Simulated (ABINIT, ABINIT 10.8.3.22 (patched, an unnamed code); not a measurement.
# CsCaH3 (Pm-3m): G0W0 on several meshes in ABINIT

Aim: the GW shift of CsCaH3 (Pm-3m) against the k mesh.

Calculated with ABINIT 10.8.3.22 (patched build); LDA and many-body steps on it, plane waves.

Most raw output is cut from this account.

## (1) The starting structure

The structure is cubic, space group Pm-3m (No. 221). Conventional cell: a = 4.621 Å, b = 4.621 Å, c = 4.621 Å, α = 90.00°, β = 90.00°, γ = 90.00°. Cs has 12 H at 3.27 Å nearest. Nearest to Ca lie 6 H at 2.31 Å. Nearest to H lie 2 Ca at 2.31 Å and 8 H at 3.27 Å and 4 Cs at 3.27 Å. Farther neighbours are not listed.

The cell and positions are those that the Materials Project relaxed with its own functionals (PBE, PBE+U or r2SCAN), kept fixed. Spin-orbit coupling is left out unless a step names it.

## (2) Empty states on the mesh, 2×2×2 mesh, 187 bands

This step: ABINIT 10.8.3.22 (patched build); DFT, LDA, plane waves, norm-conserving pseudopotentials.

The sums over transitions need many empty states on a uniform mesh; this step solves for them.

run.abi reads:

```
acell 3*1.0 Angstrom
rprim 
  4.621186000000 0.000000000000 0.000000000000
  0.000000000000 4.621186000000 0.000000000000
  0.000000000000 0.000000000000 4.621186000000
ntypat 3
znucl 55 20 1
natom 5
typat 1 2 3 3 3
xred 
  0.000000000000 0.000000000000 0.000000000000
  0.500000000000 0.500000000000 0.500000000000
  0.500000000000 0.000000000000 0.500000000000
  0.000000000000 0.500000000000 0.500000000000
  0.500000000000 0.500000000000 0.000000000000
pp_dirpath "pseudos"
pseudos "Cs.upf, Ca.upf, H.upf"
ecut 31
ngkpt 2 2 2
nshiftk 1
shiftk 0 0 0
kptopt 1
chksymbreak 0
iscf -2
irdden 1
istwfk *1
nband 187
nbdbuf 16
tolwfr 1e-09
nstep 60
prtvol 0
indata_prefix "in"
outdata_prefix "out"
tmpdata_prefix "tmp"
```

Command:

```sh
abinit run.abi > log
```

Elapsed: 2.3 min, on 1 MPI rank of Arm Neoverse V1, shared host; peak memory 0.15 GiB.

This step gave:

```yaml
gap: 2.810 eV
k_of_the_valence_top: 0.5, 0.5, 0
k_of_the_conduction_bottom: 0.5, 0.5, 0
least_direct_gap: 2.810 eV
k_points_computed: 4
lowest_point_of_the_top_converged_band_above_the_valence_top: 70.3599 eV
```

On this mesh the gap is 2.810 eV.

The density comes from a self-consistent run that is not shown.

## (3) Screening, 2×2×2 mesh, 76 bands, screening to 114.3 eV

The RPA dielectric matrix is built and inverted for each q.

This step: RPA screening on LDA, plane waves, norm-conserving pseudopotentials.

Changes to run.abi since step 2:

```diff
@@ -23,10 +23,11 @@
 chksymbreak 0
-iscf -2
-irdden 1
 istwfk *1
-nband 187
-nbdbuf 16
-tolwfr 1e-09
-nstep 60
-prtvol 0
+occopt 1
+irdwfk 1
+optdriver 3
+nband 76
+ecuteps 4.2
+inclvkb 2
+awtr 1
+symchi 1
 indata_prefix "in"
```

Command:

```sh
abinit run.abi > log
```

Wall time 17 s (1 MPI rank); peak memory 0.27 GiB.

This step gave:

```yaml
eps_infinity_with_local_fields_on_this_mesh_along_the_program_s_q_direction: 4.335
the_same_without_local_fields: 4.892
plasma_frequency: 17.53 eV
plane_waves_in_the_screening_matrix: 257
```

Local fields lower ε∞ by 11 %. On a Γ-centred mesh this coarse the value itself is usually too large, while a short band sum pulls it down.

## (4) 2×2×2

The self-energy is evaluated for the states that the input lists, and the levels follow from it, in one-shot runs by the linearised quasiparticle equation.

This step: G0W0 on LDA, plane waves, norm-conserving pseudopotentials.

Changes to run.abi since step 3:

```diff
@@ -26,8 +26,17 @@
 irdwfk 1
-optdriver 3
+optdriver 4
 nband 76
+gwcalctyp 0
+ecutsigx 31
+symsigma 1
+nkptgw 2
+kptgw 
+  0.5000000000 0.5000000000 0.0000000000
+  0.0000000000 0.0000000000 0.0000000000
+bdgw 
+  10 14
+  10 14
 ecuteps 4.2
-inclvkb 2
-awtr 1
-symchi 1
+irdscr 1
+ppmodel 1
 indata_prefix "in"
```

Command:

```sh
abinit run.abi > log
```

The job ended after 16 s (1 MPI rank; peak memory 0.26 GiB).

Numbers from this step:

```
G0W0 gap on the points computed              : 5.088 eV
starting gap on the mesh                     : 2.810 eV
k of the valence top                         : 0.5, 0.5, 0
k of the conduction bottom                   : 0.5, 0.5, 0
Z at the valence top                         : 0.781
Z at the conduction bottom                   : 0.82
least direct G0W0 gap on the computed points : 5.088 eV
```

The gap on the mesh goes from 2.81 eV to 5.09 eV, a correction of +2.28 eV.

## (5) Empty states on the mesh, 4×4×4 mesh, 82 bands

This step: DFT, LDA, plane waves, norm-conserving pseudopotentials.

Changes to run.abi since step 4:

```diff
@@ -18,3 +18,3 @@
 ecut 31
-ngkpt 2 2 2
+ngkpt 4 4 4
 nshiftk 1
@@ -23,20 +23,10 @@
 chksymbreak 0
+iscf -2
+irdden 1
 istwfk *1
-occopt 1
-irdwfk 1
-optdriver 4
-nband 76
-gwcalctyp 0
-ecutsigx 31
-symsigma 1
-nkptgw 2
-kptgw 
-  0.5000000000 0.5000000000 0.0000000000
-  0.0000000000 0.0000000000 0.0000000000
-bdgw 
-  10 14
-  10 14
-ecuteps 4.2
-irdscr 1
-ppmodel 1
+nband 82
+nbdbuf 6
+tolwfr 1e-09
+nstep 60
+prtvol 0
 indata_prefix "in"
```

Command:

```sh
abinit run.abi > log
```

Run time: 2.1 min. Hardware: 1 MPI rank; peak memory 0.14 GiB.

This step gave:

| Item | Value |
| --- | --- |
| gap | 2.810 eV |
| k of the valence top | 0.5, 0.5, 0 |
| k of the conduction bottom | 0.5, 0.5, 0 |
| least direct gap | 2.810 eV |
| k points computed | 10 |
| lowest point of the top converged band, above the valence top | 35.36 eV |

On this mesh the gap is 2.810 eV.

## (6) Screening, 4×4×4 mesh, 76 bands, screening to 114.3 eV

This step: RPA screening on LDA, plane waves, norm-conserving pseudopotentials.

Changes to run.abi since step 5:

```diff
@@ -23,10 +23,11 @@
 chksymbreak 0
-iscf -2
-irdden 1
 istwfk *1
-nband 82
-nbdbuf 6
-tolwfr 1e-09
-nstep 60
-prtvol 0
+occopt 1
+irdwfk 1
+optdriver 3
+nband 76
+ecuteps 4.2
+inclvkb 2
+awtr 1
+symchi 1
 indata_prefix "in"
```

Command:

```sh
abinit run.abi > log
```

It took 1.9 min on 1 MPI rank; peak memory 0.5 GiB.

Numbers from this step:

| Quantity | Value |
| --- | --- |
| ε∞ with local fields, on this mesh, along the program's q direction | 3.408 |
| the same without local fields | 3.876 |
| plasma frequency | 17.53 eV |
| plane waves in the screening matrix | 257 |

## (7) 4×4×4

This step: G0W0 on LDA, plane waves, norm-conserving pseudopotentials.

Changes to run.abi since step 6:

```diff
@@ -26,8 +26,17 @@
 irdwfk 1
-optdriver 3
+optdriver 4
 nband 76
+gwcalctyp 0
+ecutsigx 31
+symsigma 1
+nkptgw 2
+kptgw 
+  0.5000000000 0.5000000000 0.0000000000
+  0.0000000000 0.0000000000 0.0000000000
+bdgw 
+  10 14
+  10 14
 ecuteps 4.2
-inclvkb 2
-awtr 1
-symchi 1
+irdscr 1
+ppmodel 1
 indata_prefix "in"
```

Command:

```sh
abinit run.abi > log
```

It took 40 s on 1 MPI rank; peak memory 0.51 GiB.

Numbers from this step:

```yaml
g0w0_gap_on_the_points_computed: 5.312 eV
starting_gap_on_the_mesh: 2.810 eV
k_of_the_valence_top: 0.5, 0.5, 0
k_of_the_conduction_bottom: 0.5, 0.5, 0
z_at_the_valence_top: 0.784
z_at_the_conduction_bottom: 0.827
least_direct_g0w0_gap_on_the_computed_points: 5.312 eV
```

Against G0W0 in ABINIT (2×2×2 mesh, 76 bands, screening to 114.3 eV, Godby-Needs plasmon pole), the gap moves by +0.224 eV.

## (8) The runs together

Times are wall times on 1 MPI rank of Arm Neoverse V1, shared host, good to a factor of about two. A run's time includes the screening step that it read.

| run | mesh | bands | screening cutoff (eV) | DFT gap (eV) | gap on the mesh (eV) | direct (eV) | ε∞ used | time |
| --- | --- | --- | --- | --- | --- | --- | --- | --- |
| 2×2×2 | 2×2×2 | 76 | 114.3 | 2.810 | 5.088 | 5.088 | 4.33 | 33 s |
| 4×4×4 | 4×4×4 | 76 | 114.3 | 2.810 | 5.312 | 5.312 | 3.41 | 2.6 min |

## (9) Outcome

| Property | Result |
| --- | --- |
| 2×2×2 | 5.088 eV |
| 4×4×4 | 5.312 eV |
| known limits | not at the basis limit; no spin-orbit coupling; coarse k mesh |

What this shows: 4×4×4: +0.224 eV against 2×2×2. Bands and cutoff are finite, so the gap is not at the basis limit. The miss can reach some tenths of an eV and take either sign; the mesh is an error of its own. In the G0W0 runs levels were corrected at 2 k points alone, so a gap called «on the mesh» is the least over those, and an edge elsewhere would be missed. The 2×2×2 mesh is coarse for this cell, which bears on the long-range parts of exchange and screening. This is the ideal cubic cell; many perovskites, halides above all, are cubic only on average, and local tilts or off-centring can widen the gap. The many-body steps are scalar-relativistic: spin-orbit coupling is not in them.

[Paths, hosts, dates, memory and timing lines, banners, echoed tables and standing remarks are left out of the program output.]

[Logs are printed without paths, hosts, clocks, repeated set-up lines and the standing remarks that a program may print on its own settings, such as how far it seeks lower states.]

[Runs of the session that timed out or met a known fault of the program may be left out.]

[Hosts, paths, dates, database ids (printed as entryN), source tags and the programs' standing remarks are cut or masked in the printed files.]

[G0W0 gaps are taken among the corrected bands and points alone; a level outside them can change the order at an edge.]

[Where the unnamed code stands beside ABINIT at settings called matched, ABINIT's density can come from a denser mesh and the files from another edition; pairs whose starting gaps differed by over 0.03 eV were left out, so agreement reads better than it is.]
